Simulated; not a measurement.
## TiO2 (Rutile): band edges, effective masses and transport

Aim: where do the bands of TiO2 (Rutile) have their extrema, how heavy are electrons and holes, and what Seebeck coefficient follows?

Program: an electronic-structure code. Level of theory: DFT PBEsol, scalar-relativistic, plane waves, PAW; PAW set soft_1. Results are calculated unless marked as measured.

**Measured values to reproduce.**

For TiO2, rutile (literature value, 1.6 K), “Shallow Valence Band of Rutile GeO2 and P-type Doping” (2020, arxiv:2011.08928) quotes earlier work: band gap (direct gap, E perpendicular to c) 3.03 eV [Literature value quoted in a comparison table; low-temperature optical edge, probably …].

## Step 1: The starting structure

It takes space group P4_2/mnm (No. 136, tetragonal). Conventional cell: a = 4.592 Å, b = 4.592 Å, c = 2.957 Å, α = 90.00°, β = 90.00°, γ = 90.00°. Nearest to Ti lie 6 O at 1.95 to 1.98 Å. Nearest to O lie 3 Ti at 1.95 to 1.98 Å. Farther neighbours and most contacts between anions are not listed.

## Step 2: A first look on a coarse mesh

A cheap first run: it tells metal from semiconductor and sets the mesh and the occupations of what follows.

The input, input.yaml:

```yaml
crystal:
  lattice:
    - [4.5922, 0.0, 0.0]
    - [0.0, 4.5922, 0.0]
    - [0.0, 0.0, 2.9574]
  atoms:
    - { symbol: Ti, position: [0.0, 0.0, 0.0] }
    - { symbol: Ti, position: [0.5, 0.5, 0.5] }
    - { symbol: O, position: [0.30496, 0.30496, 0.0] }
    - { symbol: O, position: [0.19504, 0.80496, 0.5] }
    - { symbol: O, position: [0.69504, 0.69504, 0.0] }
    - { symbol: O, position: [0.80496, 0.19504, 0.5] }
kpoints:
  mp_grid: { grid: [4, 4, 6] }
hamiltonian:
  xc: pbesol
  pseudopotentials: { kind: paw, paw: { folder: soft_1 }, xc_functional: pbe }
scf:
  occupations: { method: gaussian, width: 0.1 }
output:
  forces: true
  stress: true
  eigenvalues: true
basis:
  ecutwfc: 600.0
```

Run with:

```sh
$ dft run input.yaml --threads 4 --pin off --max-ram 16384MiB --backend cpu --events-out ev --progress --plain --runs-dir out
```

Numbers of over 12 decimals in the logs are rounded to 6 here.

The program printed:

```text
Engine: dft, aarch64-unknown-linux-gnu
Pseudopotentials: kind: paw
Pseudopotential: Ti, paw, valence charge 12, recommended cutoff 420 eV (normal), soft_1/Ti.paw
Pseudopotential: O, paw, valence charge 6, recommended cutoff 420 eV (normal), soft_1/O.paw
Functional definition: PBEsol
  exchange = pbesol_x
  correlation = pbesol_c
Crystal: 6 atoms, lattice volume = 62.367 Å³
Basis set: ecut = 600 eV, 2063 PW (Γ), exchange–correlation on 80×80×48 points (8 copies of the dense FFT grid, shifted against one another)
Bands: 30, of which v1, the nominal top of the filled ones, is band 24 counted from 1 (23 counted from 0)
Symmetry: 16 space group operations
Space group: P42/mnm (ITA 136), of the structure as read, at distance tolerance 4.0e-5 Å
k-points: 24 of 96
Non-local potential: Ti, projectors of the file, l = 0: 3, l = 1: 2, l = 2: 3, l = 3: 1
Non-local potential: O, projectors of the file, l = 0: 2, l = 1: 2, l = 2: 1
PAW form: soft (Blöchl's): semilocal exchange-correlation on the pseudo side does not see the compensation charge
PAW frozen core: Ti, regenerated for the run's functional, and the local potential with it (the file was generated under x = pbe(κ = 0.804, μ = 0.219515), c = pbe(β = 0.066725))
PAW frozen core: O, regenerated for the run's functional, and the local potential with it (the file was generated under x = pbe(κ = 0.804, μ = 0.219515), c = pbe(β = 0.066725))
PAW one-centre angular grid: Ti, 590 points (default); XC on 64 Gauss nodes
PAW one-centre angular grid: O, 110 points (default); XC on 64 Gauss nodes
Initial density: superposition of atomic densities (chi_scale 0.1, normalization cell, long waves kept (reshape's long-wave potential 0.00 eV rms))
Initial wavefunctions: pseudopotential atomic-orbital guess
Functional: x = pbesol(κ = 0.804, μ = 0.123457), c = pbesol(β = 0.046)
SCF iter   1: F=—  HF=-7199.761263 eV  |F-HF|=—  |Δ(HF+E_count)|=         —  Δρ=5.50e-2  dr2=1.75e0  ethr=3.10e-3  ⟨swp⟩=4.9  Hψ=2455  notcnv=0
preconditioner: auto → Resta (q_TF=auto, 2.612 Å⁻¹)  ε∞=8.7  [insulator: Δε(μ)=1.976 eV  Ē_g=9.616 eV  σ=0.100 eV  W_gap=1.00  n_scr=18 (ndim 8)  ℏωp=26.6 eV  f_vac=0.000  D(μ)=0.00/eV (n_scr^D=0)  ε∞_Penn≈8.7]
SCF iter   2: F=—  HF=-7199.677953 eV  |F-HF|=—  |Δ(HF+E_count)|=   8.33e-2  Δρ=3.20e-2  dr2=5.75e-1  ethr=3.10e-3  ⟨swp⟩=2.0  Hψ=1019  notcnv=0  defer=37
SCF iter   3: F=—  HF=-7199.635720 eV  |F-HF|=—  |Δ(HF+E_count)|=   4.22e-2  Δρ=5.82e-3  dr2=2.70e-2  ethr=1.20e-3  ⟨swp⟩=2.5  Hψ=1149  notcnv=0  defer=37
SCF iter   4: F=—  HF=-7199.638439 eV  |F-HF|=—  |Δ(HF+E_count)|=   2.72e-3  Δρ=1.90e-3  dr2=2.76e-3  ethr=5.63e-5  ⟨swp⟩=2.4  Hψ=1030  notcnv=0  defer=37
SCF iter   5: F=—  HF=-7199.639543 eV  |F-HF|=—  |Δ(HF+E_count)|=   1.10e-3  Δρ=4.31e-4  dr2=1.07e-4  ethr=5.75e-6  ⟨swp⟩=2.0  Hψ=951  notcnv=0  defer=37
SCF iter   6: F=—  HF=-7199.639600 eV  |F-HF|=—  |Δ(HF+E_count)|=   5.73e-5  Δρ=1.12e-4  dr2=8.48e-6  ethr=2.22e-7  ⟨swp⟩=2.0  Hψ=1065  notcnv=0  defer=37
SCF iter   7: F=—  HF=-7199.639644 eV  |F-HF|=—  |Δ(HF+E_count)|=   4.33e-5  Δρ=2.96e-5  dr2=5.49e-7  ethr=1.77e-8  ⟨swp⟩=2.1  Hψ=1019  notcnv=0  defer=37
SCF iter   8: F=-7199.639644 eV  HF=-7199.639644 eV  |F-HF|=7.31e-9  |Δ(HF+E_count)|=   2.85e-7  Δρ=5.25e-6  dr2=1.23e-8  ethr=2.08e-10  ⟨swp⟩=8.3  Hψ=3023  notcnv=0
SCF 1 converged in 8 iterations: F = -7199.639644 eV  dr2 = 1.23e-8
  greatest PAW one-centre occupation: 0.999 electrons in one spin orbital (limit 2), on the Ti atom at site 1 (counted from 0), in its partial waves of l = 0
SCF converged after 8 iterations
Free energy (F): -7199.639644 eV
Harris-Foulkes:  -7199.639644 eV  (|F-HF|=7.31e-9)
Internal energy: -7199.639644 eV  (E = F + TS)
E sigma→0 (E₀):  -7199.639644 eV
Fermi energy:    9.883367 eV
--- Per-component energies (eV) ---
  E_band       = -397.011086
  E_kinetic    = 1228.329803
  E_local      = -3187.802214  (includes V_loc(G=0)·N_el)
  E_nonlocal   = 327.149282
  E_hartree    = 1200.616479
  E_xc         = -514.360539
  E_vxc        = -654.315484  (∫ρ·V_xc dr)
  E_paw        = -2656.898307  (= ΣΔE_a)
  E_vpaw       = -511.604136  (= ΣTr[D̂ρ^β])
  E_aug_tail   = 0.000756  (compensation charges beyond the density's cutoff)
  E_ewald      = -3597.094824
  E_core_change = 0.419921  (= ΣΔE_core)
  E_smearing   = -0.000000  (= −TS)
  E_closure    = 0.000000  (closes the sum)
  Σ components = -7199.639644   (vs F -7199.639644, Δ=0.00e0)
--- Forces (eV/Å), atoms counted from 1 ---
  atom   1  Ti     0.00000000    -0.00000000     0.00000000
  atom   2  Ti     0.00000000     0.00000000     0.00000000
  atom   3  O     -0.02421468    -0.02421468     0.00000000
  atom   4  O      0.02421468    -0.02421468     0.00000000
  atom   5  O      0.02421468     0.02421468     0.00000000
  atom   6  O     -0.02421468     0.02421468     0.00000000
  max |Σ_I F_I| component: 3.47e-18 eV/Å
--- Stress (GPa, compression-positive) ---
       -0.986952       0.000000       0.000000
        0.000000      -0.986952       0.000000
        0.000000       0.000000      -2.981286
  P = ⅓ Tr σ = -1.6517 GPa (-16.517 kbar)
--- Band table (eV; the first three rows and the last of 24) ---
  k-point 0: bands = [... 20 lower, 8.2598, 8.5159, 8.5159, 8.9502, 10.8166, 11.1126, 11.3617, 11.4504, ... 2 higher]
  k-point 1: bands = [... 20 lower, 7.2472, 7.9833, 7.9833, 8.7884, 11.2084, 11.3412, 11.3953, 11.7910, ... 2 higher]
  k-point 2: bands = [... 20 lower, 6.9066, 7.3690, 7.3690, 7.9511, 11.3013, 11.6757, 12.1057, 12.3847, ... 2 higher]
  k-point 23: bands = [... 20 lower, 7.6587, 7.6587, 8.2781, 8.2781, 11.5434, 11.5434, 12.1702, 12.1702, ... 2 higher]
```

The job ended after 1.2 s (4 threads of Arm Neoverse V1, shared host; peak memory 0.41 GiB; 4.4 s of CPU time).

Reading the cycles: dr2 is the Hartree energy of the density residual (eV), the measure of convergence; HF is the Harris–Foulkes estimate of the energy, which meets the free energy F at convergence.

A gap read on the k-mesh alone can miss the band edges.

Numbers from this step:

```yaml
free_energy: -7199.6396 eV
pressure: -1.652 GPa
energy_per_atom: -1199.9399 eV
volume_per_atom: 10.39 Å³/atom
vbm_k: 0, 0, 0
cbm_k: 0, 0, 0
gap_on_the_ground_state_mesh: 1.866 eV
direct_gap_on_the_ground_state_mesh: 1.866 eV
```

The cell starts stretched (-1.7 GPa), and the mesh shows a gap of 1.87 eV.

## Step 3: Relaxing the structure

Band edges move by tens of meV for each per cent of volume, so cell and ions are relaxed before anything is read from the bands.

input.yaml: that of step 2 with these lines changed.

```diff
@@ -13,3 +13,3 @@
 kpoints:
-  mp_grid: { grid: [4, 4, 6] }
+  mp_grid: { grid: [6, 6, 8] }
 hamiltonian:
@@ -18,3 +18,3 @@
 scf:
-  occupations: { method: gaussian, width: 0.1 }
+  occupations: { method: gaussian, width: 0.02 }
 output:
@@ -25 +25,6 @@
   ecutwfc: 600.0
+relax:
+  adjacent_minimum: "off"
+  f_tol: 0.005
+  max_steps: 80
+  cell: { stress_tol: 0.05 }
```

The program printed:

```text
[...]
Crystal: 6 atoms, lattice volume = 62.367 Å³
Basis set: ecut = 600 eV, 2063 PW (Γ), exchange–correlation on 80×80×48 points (8 copies of the dense FFT grid, shifted against one another)
Bands: 30, of which v1, the nominal top of the filled ones, is band 24 counted from 1 (23 counted from 0)
Symmetry: 16 space group operations
[...]
k-points: 50 of 288
[...]
SCF iter   1: F=—  HF=-7199.761880 eV  |F-HF|=—  |Δ(HF+E_count)|=         —  Δρ=5.50e-2  dr2=1.75e0  ethr=3.10e-3  ⟨swp⟩=5.8  Hψ=5288  notcnv=0
[...]
SCF iter   8: F=-7199.640639 eV  HF=-7199.640639 eV  |F-HF|=7.59e-9  |Δ(HF+E_count)|=   2.89e-7  Δρ=5.26e-6  dr2=1.22e-8  ethr=2.08e-10  ⟨swp⟩=8.5  Hψ=6244  notcnv=0
SCF 1 converged in 8 iterations: F = -7199.640639 eV  dr2 = 1.22e-8
[...]
relax step   1: F+E_penalty+E_count = -7199.64063852 eV  Δ(F+E_penalty+E_count) = +0.000e0 eV  max|allowed force component| = 2.434e-2 eV/Å  Δτ_max = 0.0000 Å  P = -1.656 GPa  Ω = 62.367 Å³  (8 SCF iters, dr2 threshold 1.00e-7 eV, accepted)
Crystal: 6 atoms, lattice volume = 62.080 Å³
[...]
iter 1 solved again at ethr=8.45e-7 eV; its pass at ethr=3.10e-3 eV (dr2=4.06e-4 eV) is discarded
[...]
SCF iter   5: F=-7199.644335 eV  HF=-7199.644335 eV  |F-HF|=1.36e-7  |Δ(HF+E_count)|=   9.14e-7  Δρ=1.89e-5  dr2=2.07e-7  ethr=1.25e-9  ⟨swp⟩=2.2  Hψ=5268  notcnv=0
SCF 2 converged in 5 iterations: F = -7199.644335 eV  dr2 = 2.07e-7
relax step   2: F+E_penalty+E_count = -7199.64433501 eV  Δ(F+E_penalty+E_count) = -3.696e-3 eV  max|allowed force component| = 2.502e-2 eV/Å  Δτ_max = 0.0048 Å  P = -0.490 GPa  Ω = 62.080 Å³  energy of the carried Pulay correction = +3.550e-5 eV  (5 SCF iters, dr2 threshold 6.00e-7 eV, accepted)
Crystal: 6 atoms, lattice volume = 61.964 Å³
[...]
SCF iter   5: F=-7199.644627 eV  HF=-7199.644627 eV  |F-HF|=1.76e-8  |Δ(HF+E_count)|=   8.25e-8  Δρ=6.67e-6  dr2=3.04e-8  ethr=1.25e-9  ⟨swp⟩=4.0  Hψ=4747  notcnv=0
SCF 3 converged in 5 iterations: F = -7199.644627 eV  dr2 = 3.04e-8
relax step   3: F+E_penalty+E_count = -7199.64462664 eV  Δ(F+E_penalty+E_count) = -2.916e-4 eV  max|allowed force component| = 4.573e-3 eV/Å  Δτ_max = 0.0010 Å  P = -0.024 GPa  Ω = 61.964 Å³  energy of the carried Pulay correction = +4.989e-5 eV  (5 SCF iters, dr2 threshold 6.00e-7 eV, accepted)
[...]
relax step   4: F+E_penalty+E_count = -7199.64463065 eV  Δ(F+E_penalty+E_count) = -4.008e-6 eV  max|allowed force component| = 1.873e-3 eV/Å  Δτ_max = 0.0002 Å  P = +0.004 GPa  Ω = 61.959 Å³  energy of the carried Pulay correction = +5.047e-5 eV  (5 SCF iters, dr2 threshold 6.80e-9 eV, accepted)
[...]
SCF iter   5: F=-7199.644574 eV  HF=-7199.644574 eV  |F-HF|=8.19e-12  |Δ(HF+E_count)|=  3.64e-11  Δρ=1.34e-7  dr2=1.34e-11  ethr=1.00e-12  ⟨swp⟩=4.0  Hψ=4694  notcnv=0
SCF 5 converged in 5 iterations: F = -7199.644574 eV  dr2 = 1.34e-11
relax step   5: F+E_penalty+E_count = -7199.64457359 eV  Δ(F+E_penalty+E_count) = +5.706e-5 eV  max|allowed force component| = 1.875e-3 eV/Å  Δτ_max = 0.0000 Å  P = +0.003 GPa  Ω = 61.959 Å³  stress off target by 1.78e-2 GPa  SCF on the basis re-selected at this cell (its energy is not comparable with the rows above)  (5 SCF iters)
basis re-selected at this cell: Δ(F+E_penalty+E_count) = +5.706e-5 eV, ΔP = -0.000 GPa vs the last step (what re-selecting the basis moved, of the pressure what is left beyond the Pulay correction that the steps carried, after the strain that the cell walked since its last selection, with what the two solves' SCF thresholds leave and, on support functions, any second-order correction that the steps lacked; it is no m [...]
SCF converged after 5 iterations
Free energy (F): -7199.644574 eV
[...]
Internal energy: -7199.644574 eV  (E = F + TS)
E sigma→0 (E₀):  -7199.644574 eV
Fermi energy:    9.971557 eV
[...]
--- Forces (eV/Å), atoms counted from 1 ---
  atom   1  Ti     0.00000000     0.00000000     0.00000000
  atom   2  Ti     0.00000000     0.00000000     0.00000000
  atom   3  O      0.00187483     0.00187483     0.00000000
  atom   4  O     -0.00187483     0.00187483     0.00000000
  atom   5  O     -0.00187483    -0.00187483     0.00000000
  atom   6  O      0.00187483    -0.00187483     0.00000000
  max |Σ_I F_I| component: 2.60e-18 eV/Å
--- Stress (GPa, compression-positive) ---
        0.013787       0.000000       0.000000
        0.000000       0.013787       0.000000
        0.000000       0.000000      -0.017794
  P = ⅓ Tr σ = 0.0033 GPa (0.033 kbar)
--- Band table (eV; the first three rows and the last of 50) ---
  k-point 0: bands = [... 20 lower, 8.3653, 8.5932, 8.5932, 9.0359, 10.9072, 11.1854, 11.4818, 11.5787, ... 2 higher]
  k-point 1: bands = [... 20 lower, 7.7163, 8.2763, 8.2763, 8.9597, 11.2939, 11.3446, 11.3754, 11.7782, ... 2 higher]
  k-point 2: bands = [... 20 lower, 7.2412, 7.5310, 7.5310, 8.5695, 11.2864, 11.6141, 11.9179, 12.2157, ... 2 higher]
  k-point 49: bands = [... 20 lower, 7.7320, 7.7320, 8.3639, 8.3639, 11.6608, 11.6608, 12.2752, 12.2752, ... 2 higher]
--- Relaxed structure (4 steps of the walk, 4 accepted, 1 SCFs on fresh bases) ---
  F+E_penalty+E_count = -7199.64457359 eV   max|allowed force component| = 1.875e-3 eV/Å   (the final SCF, on the basis selected at the relaxed cell)
  cell:  # Å, volume = 61.9592 Å³
    - [4.591298, 0, 0.0]
    - [0, 4.591298, 0.0]
    - [0.0, 0.0, 2.939238]
  atoms:
    - { symbol: Ti, position: [0, 0, 0.0] }
    - { symbol: Ti, position: [0.500000, 0.500000, 0.500000] }
    - { symbol: O, position: [0.304401, 0.304401, 0.0] }
    - { symbol: O, position: [0.195599, 0.804401, 0.500000] }
    - { symbol: O, position: [0.695599, 0.695599, 0.0] }
    - { symbol: O, position: [0.804401, 0.195599, 0.500000] }
```

Elapsed: 11 s, on 4 threads; peak memory 0.49 GiB.

Relaxation path:

```tsv
step	energy less that of the first step (eV)	largest force component (eV/Å)	pressure (GPa)	volume (Å³)
1	0.0000	0.0243	-1.66	62.37
2	-0.0037	0.0250	-0.49	62.08
3	-0.0040	0.0046	-0.02	61.96
4	-0.0040	0.0019	0.00	61.96
5*	-0.0039	0.0019	0.00	61.96
```

Relaxation steps marked * repeat the geometry before them on a plane-wave basis chosen anew for their cell, so energy and pressure can jump there.

Forces are held to the 16 operations that the run works with; a distortion that breaks them can't arise in this run.

```tsv
conventional cell, symmetrised	before	after	change
a (Å)	4.592	4.591	-0.0 %
b (Å)	4.592	4.591	-0.0 %
c (Å)	2.957	2.939	-0.6 %
volume (Å³/atom)	10.39	10.33	-0.7 %
```

This step gave:

```yaml
free_energy: -7199.6446 eV
pressure: 0.003260 GPa
energy_per_atom: -1199.9408 eV
volume_per_atom: 10.33 Å³/atom
gap_on_the_ground_state_mesh: 1.871 eV
direct_gap_on_the_ground_state_mesh: 1.871 eV
```

The relaxation ends with a largest force component of 0.0019 eV/Å and a pressure of 0.00 GPa.

## Step 4: Tighter thresholds

The runs that follow take small differences, which need a base closer to rest than an ordinary relaxation gives.

input.yaml, the sections that differ from step 3:

```yaml
crystal:
  lattice:
    - [4.5912977014, 0.0, 0.0]
    - [0.0, 4.5912977014, 0.0]
    - [0.0, 0.0, 2.9392382462]
  atoms:
    - { symbol: Ti, position: [0.0, 0.0, 0.0] }
    - { symbol: Ti, position: [0.5, 0.5, 0.5] }
    - { symbol: O, position: [0.3044008497, 0.3044008497, 0.0] }
    - { symbol: O, position: [0.1955991503, 0.8044008497, 0.5] }
    - { symbol: O, position: [0.6955991503, 0.6955991503, 0.0] }
    - { symbol: O, position: [0.8044008497, 0.1955991503, 0.5] }
scf:
  occupations: { method: fixed }
relax:
  adjacent_minimum: "off"
  f_tol: 0.001
  max_steps: 60
  cell: { stress_tol: 0.01 }
# kpoints, hamiltonian, output, basis: as in step 3
```

The program printed:

```text
[...]
Crystal: 6 atoms, lattice volume = 61.959 Å³
Basis set: ecut = 600 eV, 2063 PW (Γ), exchange–correlation on 80×80×48 points (8 copies of the dense FFT grid, shifted against one another)
Bands: 30, of which v1, the nominal top of the filled ones, is band 24 counted from 1 (23 counted from 0)
Symmetry: 16 space group operations
[...]
k-points: 50 of 288
[...]
cell:  # Å, volume = 61.9620 Å³
    - [4.591558, 0.0, 0.0]
    - [0.0, 4.591558, 0.0]
    - [0.0, 0.0, 2.939040]
  atoms:
    - { symbol: Ti, position: [0, 0, 0.0] }
    - { symbol: Ti, position: [0.5, 0.5, 0.5] }
    - { symbol: O, position: [0.304424, 0.304424, 0.0] }
    - { symbol: O, position: [0.195576, 0.804424, 0.5] }
    - { symbol: O, position: [0.695576, 0.695576, 0.0] }
    - { symbol: O, position: [0.804424, 0.195576, 0.5] }
[key lines of the parts left out:]
SCF converged after 5 iterations
Free energy (F): -7199.644577 eV
Fermi energy:    9.034321 eV
P = ⅓ Tr σ = 0.0053 GPa (0.053 kbar)
```

Run time: 8.8 s. Hardware: 4 threads; peak memory 0.48 GiB; 34 s of CPU time.

Little changed from the start: no atom moved by 0.005 Å and no cell edge by 0.1 %.

Numbers from this step:

```
pressure                            : 0.005350 GPa
gap on the ground-state mesh        : 1.872 eV
direct gap on the ground-state mesh : 1.872 eV
```

(Continued in part 2 of 2.)

[Launcher and loader lines and one remark on files are left out of these logs.]

[Logs are printed without paths, hosts, clocks, repeated set-up lines and the standing remarks that a program may print on its own settings, such as how far it seeks lower states.]

[Hosts, paths, dates, database ids (printed as entryN), source tags and the programs' standing remarks are cut or masked in the printed files.]
